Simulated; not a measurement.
## Kohn anomalies in CeS (Fm-3m)

Aim: see how the phonons of CeS (Fm-3m) along the first symmetry line respond to the electronic smearing.

Method: DFT PBEsol, scalar-relativistic, plane waves, PAW, the trivalent lanthanide norm-conserving with 4f in the core.

Most raw output is cut from this account.

## (1) Set-up

It takes space group Fm-3m (No. 225, cubic). Conventional cell: a = 5.778 Å, b = 5.778 Å, c = 5.778 Å, α = 90.00°, β = 90.00°, γ = 90.00°. Nearest to Ce lie 6 S at 2.89 Å. Nearest to S lie 6 Ce at 2.89 Å. Farther neighbours and most contacts between anions are not listed.

## (2) Relaxing cell and atoms

The structure is brought to rest under this functional.

Input file input.yaml:

```yaml
crystal:
  lattice:
    - [0.0, 2.889, 2.889]
    - [2.889, 0.0, 2.889]
    - [2.889, 2.889, 0.0]
  atoms:
    - { symbol: Ce, position: [0.0, 0.0, 0.0] }
    - { symbol: S, position: [0.5, 0.5, 0.5] }
kpoints:
  mp_grid: { grid: [10, 10, 10] }
hamiltonian:
  xc: pbesol
  pseudopotentials:
    kind: paw
    paw: { Ce: "pseudopotentials/pbe/nc/lanthanide_3plus/Ce.nc.paw" }
scf:
  occupations: { method: gaussian, width: 0.1 }
output:
  forces: true
  stress: true
  eigenvalues: true
relax:
  adjacent_minimum: "off"
  f_tol: 0.005
  max_steps: 80
  cell: { stress_tol: 0.05 }
```

Command:

```sh
dft run input.yaml --threads 4 --pin off --max-ram 8192MiB --backend cpu --events-out ev --progress --plain --runs-dir out
```

Elapsed: 3.1 s, on 4 threads of Arm Neoverse V2, shared host; peak memory 0.38 GiB.

The files freeze the 4f shell of Ce into the core, so its moment is left out.

Relaxation path:

```csv
step,energy less that of the first step (eV),largest force component (eV/Å),pressure (GPa),volume (Å³)
1,0.0000,0.0000,1.27,48.23
2,0.0029,0.0000,-1.74,49.89
3,-0.0026,0.0000,-0.04,48.91
4,-0.0026,0.0000,-0.04,48.91
```

The log counts 1 steps on a newly chosen plane-wave basis, not all of them marked here; energy and pressure can jump at such steps. Relaxation step 2 was tried and not accepted.

```csv
"conventional cell, symmetrised",before,after,change
a (Å),5.778,5.805,+0.5 %
b (Å),5.778,5.805,+0.5 %
c (Å),5.778,5.805,+0.5 %
volume (Å³/atom),24.11,24.46,+1.4 %
```

The relaxed structure:

```cif
data_structure
_symmetry_space_group_name_H-M 'P 1'
_symmetry_Int_Tables_number 1
_cell_length_a 4.1050
_cell_length_b 4.1050
_cell_length_c 4.1050
_cell_angle_alpha 60.000
_cell_angle_beta 60.000
_cell_angle_gamma 60.000
_cell_volume 48.91
loop_
_atom_site_label
_atom_site_type_symbol
_atom_site_fract_x
_atom_site_fract_y
_atom_site_fract_z
_atom_site_occupancy
Ce1 Ce 0.00000 0.00000 0.00000 1
S2 S 0.50000 0.50000 0.50000 1
```

This step gave:

```yaml
pressure: -0.04419 GPa
volume_per_atom: 24.46 Å³
metallic_on_mesh: yes
gap_on_the_k_mesh: 0 eV
```

The largest force is now zero by symmetry and the largest stress component 0.044 GPa, small enough for phonons.

## (3) Phonons along a line: Fermi–Dirac smearing of 0.1 eV

The smearing blurs the Fermi surface that screens the phonons; a Fermi–Dirac width is an electronic temperature.

Input file input.yaml:

```yaml
crystal:
  lattice:
    - [0.0, 2.9026687221, 2.9026687221]
    - [2.9026687221, 0.0, 2.9026687221]
    - [2.9026687221, 2.9026687221, 0.0]
  atoms:
    - { symbol: Ce, position: [0.0, 0.0, 0.0] }
    - { symbol: S, position: [0.5, 0.5, 0.5] }
kpoints:
  mp_grid: { grid: [16, 16, 16] }
hamiltonian:
  xc: pbesol
  pseudopotentials:
    kind: paw
    paw: { Ce: "pseudopotentials/pbe/nc/lanthanide_3plus/Ce.nc.paw" }
scf:
  occupations: { method: fermi_dirac, width: 0.1 }
output:
  eigenvalues: true
phonons:
  method: dfpt
  qpoints:
    - [0, 0, 0]
    - [0.0625, 0.0, 0.0625]
    - [0.1875, 0.0, 0.1875]
    - [0.3125, 0.0, 0.3125]
    - [0.4375, 0.0, 0.4375]
```

Elapsed: 5.2 min, on 4 threads; peak memory 3.2 GiB.

Each wavevector solved by linear response. Frequency against |q| along the line:

```csv
|q| along the line (Å⁻¹),mode 1 = mode 2 (cm⁻¹),mode 3 (cm⁻¹),mode 4 = mode 5 (cm⁻¹),mode 6 (cm⁻¹)
0.000,0,0,264,264
0.135,12.7,42.9,264,267
0.406,40.2,98.2,260,272
0.676,64.9,96.7,255,269
0.947,77.5,84.0,256,260
```

## (4) Wavevectors along a line: Fermi–Dirac smearing of 0.25 eV

Edit input.yaml of step 3 so:

```diff
@@ -16,3 +16,3 @@
 scf:
-  occupations: { method: fermi_dirac, width: 0.1 }
+  occupations: { method: fermi_dirac, width: 0.25 }
 output:
```

Wider smearing eases the sum over k-points of a metal but moves the result away from its zero-temperature value.

Wall time 6 min (4 threads); peak memory 3.5 GiB; 24 min of CPU time.

Each wavevector solved by linear response. The frequency by |q| along the line:

```csv
|q| along the line (Å⁻¹),mode 1 = mode 2 (cm⁻¹),mode 3 (cm⁻¹),mode 4 = mode 5 (cm⁻¹),mode 6 (cm⁻¹)
0.000,0,0,260,260
0.135,13.1,42.9,259,262
0.406,40.1,98.6,256,270
0.676,63.4,98.1,252,267
0.947,74.9,81.0,253,258
```

Against step 3 (now smearing width 0.25 eV), the free energy moves by -37.4 meV an atom.

## (5) Wavevectors along a line: Fermi–Dirac smearing of 0.04 eV

Edit input.yaml of step 4 so:

```diff
@@ -16,3 +16,3 @@
 scf:
-  occupations: { method: fermi_dirac, width: 0.25 }
+  occupations: { method: fermi_dirac, width: 0.04 }
 output:
```

Narrower smearing comes nearer the zero-temperature value but asks more of the mesh.

Run time: 4.9 min. Hardware: 4 threads; peak memory 2.8 GiB.

Each wavevector solved by linear response. Table of frequency by |q| along the line:

```csv
|q| along the line (Å⁻¹),mode 1 = mode 2 (cm⁻¹),mode 3 (cm⁻¹),mode 4 = mode 5 (cm⁻¹),mode 6 (cm⁻¹)
0.000,0,0,265,265
0.135,12.6,43.0,265,268
0.406,39.8,97.0,260,271
0.676,65.0,95.9,256,269
0.947,78.0,86.2,257,261
```

Against step 3 (now smearing width 0.04 eV), the free energy moves by +5.9 meV an atom.

## (6) Wavevectors along a line: Methfessel–Paxton smearing of 0.2 eV

Each wavevector is solved by itself, so no interpolation smooths a dip of the branch.

Edit input.yaml of step 5 so:

```diff
@@ -16,3 +16,3 @@
 scf:
-  occupations: { method: fermi_dirac, width: 0.04 }
+  occupations: { method: methfessel_paxton, width: 0.2 }
 output:
```

Run time: 5.3 min. Hardware: 4 threads; peak memory 3.2 GiB.

Each wavevector solved by linear response. The frequency by |q| along the line:

```csv
|q| along the line (Å⁻¹),mode 1 = mode 2 (cm⁻¹),mode 3 (cm⁻¹),mode 4 = mode 5 (cm⁻¹),mode 6 (cm⁻¹)
0.000,0,0,265,265
0.135,12.4,42.9,265,268
0.406,40.1,98.0,260,272
0.676,65.1,97.2,256,269
0.947,78.0,86.8,257,261
```

Against step 3 (now occupations Methfessel-Paxton and smearing width 0.2 eV), the free energy moves by +7.1 meV an atom.

## (7) Smearing and the soft branch

The lowest frequency by |q| along the line:

```csv
|q| along the line (Å⁻¹),"fermi dirac 0.1 eV, k 16x16x16 (cm⁻¹)","fermi dirac 0.25 eV, k 16x16x16 (cm⁻¹)","fermi dirac 0.04 eV, k 16x16x16 (cm⁻¹)","methfessel paxton 0.2 eV, k 16x16x16 (cm⁻¹)"
0.000,0,0,0,0
0.135,12.7,13.1,12.6,12.4
0.406,40.2,40.1,39.8,40.1
0.676,64.9,63.4,65.0,65.1
0.947,77.5,74.9,78.0,78.0
```

## (8) What came out

```
phonon run of the rows without a label of their own              : PBEsol, k 16×16×16
lowest branch at the last solved point, Fermi–Dirac 0.1 eV       : 77.5 cm⁻¹ at |q| = 0.947 Å⁻¹
lowest branch at the last solved point, Fermi–Dirac 0.25 eV      : 74.9 cm⁻¹ at |q| = 0.947 Å⁻¹
lowest branch at the last solved point, Fermi–Dirac 0.04 eV      : 78.0 cm⁻¹ at |q| = 0.947 Å⁻¹
lowest branch at the last solved point, Methfessel–Paxton 0.2 eV : 78.0 cm⁻¹ at |q| = 0.947 Å⁻¹
```

No branch softens by more than 4 % of the top frequency as the smearing narrows, so no anomaly that hangs on the smearing shows at these points. The line holds 5 wavevectors, so a narrow dip between them would be missed. Between Fermi–Dirac 0.25 eV and Fermi–Dirac 0.04 eV the largest change, with modes counted by rank of frequency, is in mode 4 at |q| = 0.135 Å⁻¹, from 259 to 265 cm⁻¹. Where branches cross, a count by rank can hide a softening. At the narrowest width the k mesh may not resolve the Fermi surface, so part of the change can be mesh noise. The 4f shell is frozen in the core as a trivalent ion, so 4f moments, their disorder scattering and any valence change are absent. In some cerium compounds the valence is mixed, which this core cannot show.

[Logs are printed without paths, hosts, clocks, repeated set-up lines and the standing remarks that a program may print on its own settings, such as how far it seeks lower states.]

[Hosts, paths, dates, database ids (printed as entryN), source tags and the programs' standing remarks are cut or masked in the printed files.]
